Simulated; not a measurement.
# Carriers in ZnSe (Stilleite)

Wanted: the gap, valleys, effective masses and constant-relaxation-time transport of ZnSe (Stilleite).

Calculated with an electronic-structure code; DFT LDA, scalar-relativistic, plane waves, PAW.

### Step 1. The structure

The structure is cubic, space group F-43m (No. 216). Conventional cell: a = 5.668 Å, b = 5.668 Å, c = 5.668 Å, α = 90.00°, β = 90.00°, γ = 90.00°. Zn has 4 Se at 2.45 Å nearest. Nearest to Se lie 4 Zn at 2.45 Å. Farther neighbours and most contacts between anions are not listed.

### Step 2. A first look on a coarse mesh

A coarse mesh with broad smearing shows cheaply whether there is a gap and how far the cell is from rest. The later settings follow from it.

input.yaml reads:

```yaml
crystal:
  lattice:
    - [0.0, 2.8338, 2.8338]
    - [2.8338, 0.0, 2.8338]
    - [2.8338, 2.8338, 0.0]
  atoms:
    - { symbol: Zn, position: [0.0, 0.0, 0.0] }
    - { symbol: Se, position: [0.75, 0.75, 0.75] }
kpoints:
  mp_grid: { grid: [6, 6, 6] }
hamiltonian:
  xc: lda
scf:
  occupations: { method: gaussian, width: 0.05 }
output:
  forces: true
  stress: true
  eigenvalues: true
```

Started as:

```sh
$ dft run input.yaml --threads 8 --pin off --max-ram 16384MiB --backend cpu --events-out ev --progress --plain --runs-dir out
```

Numbers of over 12 decimals in the logs are rounded to 6 here.

What it wrote:

```text
Engine: dft, aarch64-unknown-linux-gnu
Pseudopotentials: kind: paw
Pseudopotential: Zn, paw, valence charge 12, recommended cutoff 420 eV (normal), Zn.paw
Pseudopotential: Se, paw, valence charge 16, recommended cutoff 420 eV (normal), Se.paw
Functional definition: SPW92
  exchange = slater_x
  correlation = pw_c
Crystal: 2 atoms, lattice volume = 45.513 Å³
Basis set: ecut = 420 eV, 893 PW (Γ)
Bands: 18, of which v1, the nominal top of the filled ones, is band 14 counted from 1 (13 counted from 0)
Symmetry: 24 space group operations
Space group: F-43m (ITA 216), of the structure as read, at distance tolerance 3.6e-5 Å
k-points: 16 of 216 (time reversal used)
Non-local potential: Zn, projectors of the file, l = 0: 2, l = 1: 2, l = 2: 3, l = 3: 1
Non-local potential: Se, projectors of the file, l = 0: 2, l = 1: 2, l = 2: 3, l = 3: 1
PAW form: soft (Blöchl's): semilocal exchange-correlation on the pseudo side does not see the compensation charge
PAW frozen core: Zn, regenerated for the run's functional, and the local potential with it (the file was generated under x = pbe(κ = 0.804, μ = 0.219515), c = pbe(β = 0.066725))
PAW frozen core: Se, regenerated for the run's functional, and the local potential with it (the file was generated under x = pbe(κ = 0.804, μ = 0.219515), c = pbe(β = 0.066725))
PAW one-centre angular grid: Zn, 590 points (default); XC on 64 Gauss nodes
PAW one-centre angular grid: Se, 590 points (default); XC on 64 Gauss nodes
Initial density: superposition of atomic densities (neutral atoms: chi_scale 0, normalization atom), corrected by the library's trained network
Initial wavefunctions: pseudopotential atomic-orbital guess
Functional: x = slater, c = lda
SCF iter   1: F=—  HF=-8630.820137 eV  |F-HF|=—  |Δ(HF+E_count)|=         —  Δρ=5.22e-3  dr2=7.22e-3  ethr=1.77e-3  ⟨swp⟩=5.9  Hψ=1446  notcnv=0
preconditioner: auto → none  [insulator: Δε(μ)=0.994 eV  Ē_g=11.849 eV  σ=0.050 eV  W_gap=1.00  n_scr=14 (ndim 8)  ℏωp=23.4 eV  f_vac=0.121  D(μ)=0.00/eV (n_scr^D=0)  ε∞_Penn≈4.9]
SCF iter   2: F=—  HF=-8630.817934 eV  |F-HF|=—  |Δ(HF+E_count)|=   2.20e-3  Δρ=1.99e-3  dr2=8.66e-4  ethr=2.58e-5  ⟨swp⟩=2.0  Hψ=604  notcnv=0
SCF iter   3: F=—  HF=-8630.817843 eV  |F-HF|=—  |Δ(HF+E_count)|=   9.14e-5  Δρ=1.37e-3  dr2=3.79e-4  ethr=3.09e-6  ⟨swp⟩=2.0  Hψ=416  notcnv=0
SCF iter   4: F=—  HF=-8630.817743 eV  |F-HF|=—  |Δ(HF+E_count)|=   9.96e-5  Δρ=2.55e-4  dr2=2.69e-5  ethr=1.35e-6  ⟨swp⟩=2.0  Hψ=415  notcnv=0
SCF iter   5: F=—  HF=-8630.817731 eV  |F-HF|=—  |Δ(HF+E_count)|=   1.17e-5  Δρ=2.03e-5  dr2=2.08e-7  ethr=9.59e-8  ⟨swp⟩=2.0  Hψ=416  notcnv=0
SCF iter   6: F=-8630.817731 eV  HF=-8630.817731 eV  |F-HF|=4.07e-9  |Δ(HF+E_count)|=   5.21e-8  Δρ=3.81e-6  dr2=3.83e-9  ethr=3.57e-10  ⟨swp⟩=5.0  Hψ=1278  notcnv=0
SCF 1 converged in 6 iterations: F = -8630.817731 eV  dr2 = 3.83e-9
  greatest PAW one-centre occupation: 1.000 electrons in one spin orbital (limit 2), on the Se atom at site 1 (counted from 0), in its partial waves of l = 2
SCF converged after 6 iterations
Free energy (F): -8630.817731 eV
Harris-Foulkes:  -8630.817731 eV  (|F-HF|=4.07e-9)
Internal energy: -8630.817731 eV  (E = F + TS)
E sigma→0 (E₀):  -8630.817731 eV
Fermi energy:    6.973694 eV
--- Per-component energies (eV) ---
  E_band       = -394.029509
  E_kinetic    = 250.814972
  E_local      = -4403.839650  (includes V_loc(G=0)·N_el)
  E_nonlocal   = 27.825721
  E_hartree    = 2034.053863
  E_xc         = -238.921332
  E_vxc        = -151.799842  (∫ρ·V_xc dr)
  E_paw        = -3583.582067  (= ΣΔE_a)
  E_vpaw       = -185.140771  (= ΣTr[D̂ρ^β])
  E_aug_tail   = -0.000897  (compensation charges beyond the density's cutoff)
  E_ewald      = -2720.942845
  E_core_change = 3.774504  (= ΣΔE_core)
  E_smearing   = -0.000000  (= −TS)
  E_closure    = 0.000000  (closes the sum)
  Σ components = -8630.817731   (vs F -8630.817731, Δ=0.00e0)
--- Forces (eV/Å), atoms counted from 1 ---
  atom   1  Zn    -0.00000000     0.00000000     0.00000000
  atom   2  Se     0.00000000    -0.00000000     0.00000000
  max |Σ_I F_I| component: 1.85e-16 eV/Å
--- Stress (GPa, compression-positive) ---
       -3.373422       0.000000      -0.000000
        0.000000      -3.373422       0.000000
       -0.000000       0.000000      -3.373422
  P = ⅓ Tr σ = -3.3734 GPa (-33.734 kbar)
--- Band table (eV; the first three rows and the last of 16) ---
  k-point 0: bands = [... 10 lower, 0.1553, 6.4577, 6.4577, 6.4577, 7.4870, 12.1709, 12.1709, 12.1709]
  k-point 1: bands = [... 10 lower, 0.1536, 4.4816, 6.2025, 6.2025, 8.8144, 12.1935, 12.5738, 12.5738]
  k-point 2: bands = [... 10 lower, 0.1616, 2.3273, 5.7723, 5.7723, 8.9472, 12.8474, 12.8474, 13.8354]
  k-point 15: bands = [... 10 lower, 0.4271, 1.6855, 3.8001, 3.8742, 10.7740, 11.1453, 14.5738, 14.9118]
```

Elapsed: 0.38 s, on 8 threads of Arm Neoverse V2, shared host; peak memory 0.33 GiB; 1.4 s of CPU time.

Numbers from this step:

- free energy: -8630.8177 eV
- pressure: -3.373 GPa
- energy per atom: -4315.4089 eV
- volume per atom: 22.76 Å³/atom
- VBM k: 0, 0, 0
- CBM k: 0, 0, 0
- gap on the ground-state mesh: 1.029 eV
- direct gap on the ground-state mesh: 1.029 eV

The cell starts stretched (-3.4 GPa), and the mesh shows a gap of 1.03 eV.

### Step 3. The cell as tabulated

The cell keeps its given size, so that the results do not carry the functional's error in volume. Symmetry or small forces leave the ions in place.

input.yaml, the sections that differ from step 2:

```yaml
kpoints:
  mp_grid: { grid: [8, 8, 8] }
scf:
  occupations: { method: gaussian, width: 0.02 }
output:
  forces: true
  stress: true
  eigenvalues: true
  populations: true
# crystal, hamiltonian: as in step 2
```

What it wrote:

```text
[...]
Crystal: 2 atoms, lattice volume = 45.513 Å³
Basis set: ecut = 420 eV, 893 PW (Γ)
Bands: 18, of which v1, the nominal top of the filled ones, is band 14 counted from 1 (13 counted from 0)
Symmetry: 24 space group operations
[...]
k-points: 29 of 512 (time reversal used)
[...]
SCF iter   1: F=—  HF=-8630.826463 eV  |F-HF|=—  |Δ(HF+E_count)|=         —  Δρ=5.35e-3  dr2=7.94e-3  ethr=1.77e-3  ⟨swp⟩=6.0  Hψ=2677  notcnv=0
[...]
SCF iter   6: F=-8630.823861 eV  HF=-8630.823861 eV  |F-HF|=5.63e-9  |Δ(HF+E_count)|=   5.37e-8  Δρ=4.18e-6  dr2=4.65e-9  ethr=3.57e-10  ⟨swp⟩=5.0  Hψ=2296  notcnv=0
SCF 1 converged in 6 iterations: F = -8630.823861 eV  dr2 = 4.65e-9
[...]
SCF converged after 6 iterations
Free energy (F): -8630.823861 eV
[...]
Internal energy: -8630.823861 eV  (E = F + TS)
E sigma→0 (E₀):  -8630.823861 eV
Fermi energy:    6.969911 eV
[...]
--- Stress (GPa, compression-positive) ---
       -3.395217      -0.000000       0.000000
        0.000000      -3.395217       0.000000
       -0.000000       0.000000      -3.395217
  P = ⅓ Tr σ = -3.3952 GPa (-33.952 kbar)
--- Band table (eV; the first three rows and the last of 29) ---
  k-point 0: bands = [... 10 lower, 0.1559, 6.4538, 6.4538, 6.4538, 7.4856, 12.1702, 12.1702, 12.1702]
  k-point 1: bands = [... 10 lower, 0.1545, 5.0707, 6.3003, 6.3003, 8.5333, 12.0802, 12.4244, 12.4244]
  k-point 2: bands = [... 10 lower, 0.1559, 3.3368, 5.9731, 5.9731, 9.0120, 12.8032, 12.8032, 12.8548]
  k-point 28: bands = [... 10 lower, 0.4567, 1.7071, 3.6551, 3.7583, 11.8004, 11.8981, 13.2622, 14.0196]
--- Löwdin populations: 2 sites ---
  site symbol       q [e]
     0     Zn     10.7810
     1     Se     17.0164
  spilling = 0.007238 (of n_electrons = 28.000000)
```

Wall time 0.58 s (8 threads); peak memory 0.37 GiB.

This step gave:

```
free energy                         : -8630.8239 eV
pressure                            : -3.395 GPa
energy per atom                     : -4315.4119 eV
gap on the ground-state mesh        : 1.032 eV
direct gap on the ground-state mesh : 1.032 eV
```

The value for the gap on the ground-state mesh stays at 1.03 eV, as in step 2 (changed since: k-mesh 8×8×8 and smearing width 0.02 eV).

### Step 4. Band mesh and path

Transport needs the bands over the whole zone. They are solved at fixed density on 16×16×16 points, with empty bands.

input.yaml, the sections that differ from step 3:

```yaml
kpoints:
  mp_grid: { grid: [8, 8, 8] }
  band_path:
    path:
      - [[0.0, 0.0, 0.0], [-0.5, -0.5, 0.0], [-0.375, -0.375, 0.25]]
      - [[-0.375, 0.0, 0.375], [0.0, 0.0, 0.0], [0.0, 0.0, 0.5], [-0.5, -0.25, 0.25], [-0.5, -0.5, 0.0]]
    npoints: 8
scf:
  occupations: { method: gaussian, width: 0.01 }
  n_extra_bands: 8
output:
  eigenvalues: true
  boltztrap: { nscf_kmesh: [16, 16, 16] }
checkpoint:
  read: start.run
  write: ck
  compress: false
  write_wavefunctions: false
  write_every: 100000
# crystal, hamiltonian: as in step 3
```

What it wrote:

```text
[...]
Crystal: 2 atoms, lattice volume = 45.513 Å³
Basis set: ecut = 420 eV, 893 PW (Γ)
Bands: 22, of which v1, the nominal top of the filled ones, is band 14 counted from 1 (13 counted from 0)
Symmetry: 24 space group operations
[...]
k-points: 29 of 512 (time reversal used)
[...]
Stability of the state it starts from, as read at its close in the unpolarized treatment: not read negative (Ritz values of 1 − χ₀K, real part plus size of imaginary part, from 1.0 to 1.7, by its mixing steps under the symmetry group of the SCF that read it)
[...]
iter 1 solved again at ethr=8.24e-8 eV; its pass at ethr=3.10e-3 eV (dr2=2.31e-5 eV) is discarded
SCF iter   1: F=—  HF=-8630.823861 eV  |F-HF|=—  |Δ(HF+E_count)|=         —  Δρ=4.19e-6  dr2=4.42e-9  ethr=8.24e-8  ⟨swp⟩=3.0  Hψ=4889  notcnv=0
eigensolver tolerance schedule: the retry pair's looser diagonalisation over-reported the residual by 5220.32 of it (diagonalisation noise at 0.16 of the residual, at the tolerance the schedule requests for it); recorded, not acted on — ethr = c·dr2/N_el stays at c = 1.0e-1
[...]
SCF iter   2: F=-8630.823861 eV  HF=-8630.823861 eV  |F-HF|=1.46e-10  |Δ(HF+E_count)|=   5.00e-9  Δρ=2.13e-6  dr2=8.00e-10  ethr=1.58e-11  ⟨swp⟩=3.5  Hψ=1716  notcnv=0
SCF 1 converged in 2 iterations: F = -8630.823861 eV  dr2 = 8.00e-10
[...]
NSCF: frozen V_eff on 50 k-points
[...]
SCF converged after 2 iterations
Free energy (F): -8630.823861 eV
[...]
Internal energy: -8630.823861 eV  (E = F + TS)
E sigma→0 (E₀):  -8630.823861 eV
Fermi energy:    6.969717 eV
[...]
--- Band table (eV; the first three rows and the last of 29) ---
  k-point 0: bands = [... 10 lower, 0.1559, 6.4538, 6.4538, 6.4538, 7.4855, 12.1702, 12.1702, 12.1702, ... 4 higher]
  k-point 1: bands = [... 10 lower, 0.1545, 5.0706, 6.3002, 6.3002, 8.5332, 12.0801, 12.4244, 12.4244, ... 4 higher]
  k-point 2: bands = [... 10 lower, 0.1558, 3.3367, 5.9731, 5.9731, 9.0119, 12.8032, 12.8032, 12.8548, ... 4 higher]
  k-point 28: bands = [... 10 lower, 0.4567, 1.7070, 3.6550, 3.7583, 11.8004, 11.8981, 13.2622, 14.0196, ... 4 higher]
```

Wall time 1.7 s (8 threads); peak memory 0.36 GiB.

Electronic bands along the path, in eV, zero at the Fermi level of the run; v1 is the highest filled band, c1 the lowest empty one:

| point | v3 | v2 | v1 | c1 | c2 | c3 | c4 |
| --- | --- | --- | --- | --- | --- | --- | --- |
| Γ | -0.52 | -0.52 | -0.52 | 0.52 | 5.20 | 5.20 | 5.20 |
| halfway | -3.47 | -1.78 | -1.78 | 3.28 | 3.33 | 7.41 | 7.41 |
| X | -5.34 | -2.72 | -2.72 | 2.30 | 2.81 | 9.98 | 10.57 |
| halfway | -5.32 | -3.11 | -2.61 | 2.58 | 3.41 | 9.26 | 9.86 |
| U | -5.30 | -3.64 | -2.32 | 2.92 | 4.96 | 8.36 | 8.65 |
| jump to K | -5.30 | -3.64 | -2.32 | 2.92 | 4.96 | 8.36 | 8.65 |
| halfway | -3.92 | -2.28 | -1.01 | 3.11 | 5.29 | 6.01 | 6.08 |
| Γ | -0.52 | -0.52 | -0.52 | 0.52 | 5.20 | 5.20 | 5.20 |
| halfway | -3.63 | -1.00 | -1.00 | 2.04 | 5.83 | 5.83 | 5.88 |
| L | -5.80 | -1.39 | -1.39 | 1.84 | 5.78 | 5.78 | 7.83 |
| halfway | -5.47 | -2.96 | -1.99 | 3.57 | 4.89 | 6.78 | 8.01 |
| W | -5.26 | -3.31 | -3.21 | 4.83 | 4.93 | 6.29 | 7.05 |
| halfway | -5.31 | -3.03 | -2.98 | 3.20 | 3.65 | 8.55 | 8.62 |
| X | -5.34 | -2.72 | -2.72 | 2.30 | 2.81 | 9.98 | 10.57 |

The electronic bands as a text plot (rows in eV, shown from -5.8 to 5.2 only):

```
    5.0 |++               +      ++++++++++          +++++++
    4.5 |  ++            +                              ++ ++
    4.1 |    +                                         +    +
    3.6 |              ++   ++++                      +      +
    3.1 |     +++++   +   ++    +                    +       +++
    2.7 |    +  ++++++ +++       ++                 +         +++
    2.2 |  ++      ++++                     +++   ++            +
    1.8 |                          ++    +++   +++
    1.3 | +                          +
    0.8 |                               +
    0.4 |+                            ++
   -0.1 |
   -0.5 |**                        ********
   -1.0 | ***                   ******  *  ****
   -1.4 |    *              **** **            ******
   -1.9 |  ** **           *             **         ***
   -2.4 |       ***     ***     *  **                * *
   -2.8 |    *     *****      **           *          * **   ****
   -3.3 |     **       **   **   **                    ******
   -3.7 |                ***    *           *
   -4.2 |       **                           **
   -4.7 |         *           **
   -5.1 |          ***********                 *        *********
   -5.6 |                                       ********
         Γ           X  U|K            Γ         L        W     X
```

On this path the gap is direct, 1.03 eV, with the valence top at Γ and the conduction bottom at Γ.

### Step 5. Curvature at the band edges

Central differences along 13 directions give the curvature at each extremum. Two step lengths are used, which the caption names.

input.yaml, the sections that differ from step 4:

```yaml
kpoints:
  mp_grid: { grid: [8, 8, 8] }
output:
  eigenvalues: true
  eigenstates:
    kpoints:
      - [0.0, 0.0, 0.0]
      - [0.0, 0.003608106, 0.003608106]
      - [0.003608106, 0.0, 0.003608106]
      - [0.003608106, 0.003608106, 0.0]
      - [0.002551316, 0.002551316, 0.005102633]
      - [-0.002551316, 0.002551316, 0.0]
      - [0.002551316, 0.005102633, 0.002551316]
      - [-0.002551316, 0.0, 0.002551316]
      [... 98 more points cut here ...]
# crystal, hamiltonian, scf, checkpoint: as in step 4
```

What it wrote:

```text
[...]
Crystal: 2 atoms, lattice volume = 45.513 Å³
Basis set: ecut = 420 eV, 893 PW (Γ)
Bands: 22, of which v1, the nominal top of the filled ones, is band 14 counted from 1 (13 counted from 0)
Symmetry: 24 space group operations
[...]
k-points: 29 of 512 (time reversal used)
[...]
SCF iter   2: F=-8630.823861 eV  HF=-8630.823861 eV  |F-HF|=1.46e-10  |Δ(HF+E_count)|=   5.00e-9  Δρ=2.13e-6  dr2=8.00e-10  ethr=1.58e-11  ⟨swp⟩=3.5  Hψ=1716  notcnv=0
SCF 1 converged in 2 iterations: F = -8630.823861 eV  dr2 = 8.00e-10
[...]
SCF converged after 2 iterations
Free energy (F): -8630.823861 eV
[...]
Internal energy: -8630.823861 eV  (E = F + TS)
E sigma→0 (E₀):  -8630.823861 eV
Fermi energy:    6.969717 eV
[...]
--- Band table (eV; the first three rows and the last of 29) ---
  k-point 0: bands = [... 10 lower, 0.1559, 6.4538, 6.4538, 6.4538, 7.4855, 12.1702, 12.1702, 12.1702, ... 4 higher]
  k-point 1: bands = [... 10 lower, 0.1545, 5.0706, 6.3002, 6.3002, 8.5332, 12.0801, 12.4244, 12.4244, ... 4 higher]
  k-point 2: bands = [... 10 lower, 0.1558, 3.3367, 5.9731, 5.9731, 9.0119, 12.8032, 12.8032, 12.8548, ... 4 higher]
  k-point 28: bands = [... 10 lower, 0.4567, 1.7070, 3.6550, 3.7583, 11.8004, 11.8981, 13.2622, 14.0196, ... 4 higher]
```

The job ended after 1.3 s (8 threads; peak memory 0.36 GiB; 7.9 s of CPU time).

This step gave:

| Property | Result |
| --- | --- |
| gap | 1.032 eV |
| least direct gap at the extrema | 1.032 eV |

Principal masses from central differences at 0.008 and 0.03 1/Å; none where several bands meet, where no mass tensor could be fitted or where the gap at the point is too small for a parabola. Band extrema:

| band | point | k1 | k2 | k3 | valleys in the zone | degeneracy | E - E_VBM (eV) | direct gap there (eV) | m1 (m_e) | m2 (m_e) | m3 (m_e) | DOS mass of one valley (m_e) | conductivity mass (m_e) | non-parabolicity (1/eV) |
| --- | --- | --- | --- | --- | --- | --- | --- | --- | --- | --- | --- | --- | --- | --- |
| conduction | Γ | 0 | 0 | 0 | 1 | 1 | 1.032 | 1.032 | 0.0785 | 0.0785 | 0.0785 | 0.0785 | 0.0785 | 0.98 |
| valence | Γ | 0 | 0 | 0 | 1 | 3 | 0 | 1.032 | - | - | - | - | - | - |

Cartesian directions of the cell. Directional masses, by row:

| band | point | branch from the edge | offset from the edge (eV) | m along 100 (m_e) | m along 010 (m_e) | m along 001 (m_e) | m along 110 (m_e) | m along 101 (m_e) | m along 011 (m_e) | m along 111 (m_e) |
| --- | --- | --- | --- | --- | --- | --- | --- | --- | --- | --- |
| conduction | Γ | 1 | 0 | 0.0785 | 0.0785 | 0.0785 | 0.0785 | 0.0785 | 0.0785 | 0.0785 |
| valence | Γ | 1 | 0 | 0.592 | 0.592 | 0.592 | 3.24 | 3.24 | 3.24 | 1.3 |
| valence | Γ | 2 | 0 | 0.592 | 0.592 | 0.592 | 0.592 | 0.592 | 0.592 | 1.3 |
| valence | Γ | 3 | 0 | 0.0818 | 0.0818 | 0.0818 | 0.0736 | 0.0736 | 0.0736 | 0.0712 |

The band alignment (eV, zero at the valence-band maximum):

|  | energy (eV) |
| --- | --- |
| conduction Γ | 1.03 |
| valence Γ | 0.00 |
| valence Γ | 0.00 |
| valence Γ | 0.00 |

The refined gap is 1.032 eV, within a few meV of the value on the ground-state mesh. The valence top is threefold here, which spin–orbit coupling would split.

[end of part 1 of 2]

[Launcher and loader lines and one remark on files are left out of these logs.]

[Logs are printed without paths, hosts, clocks, repeated set-up lines and the standing remarks that a program may print on its own settings, such as how far it seeks lower states.]

[Hosts, paths, dates, database ids (printed as entryN), source tags and the programs' standing remarks are cut or masked in the printed files.]
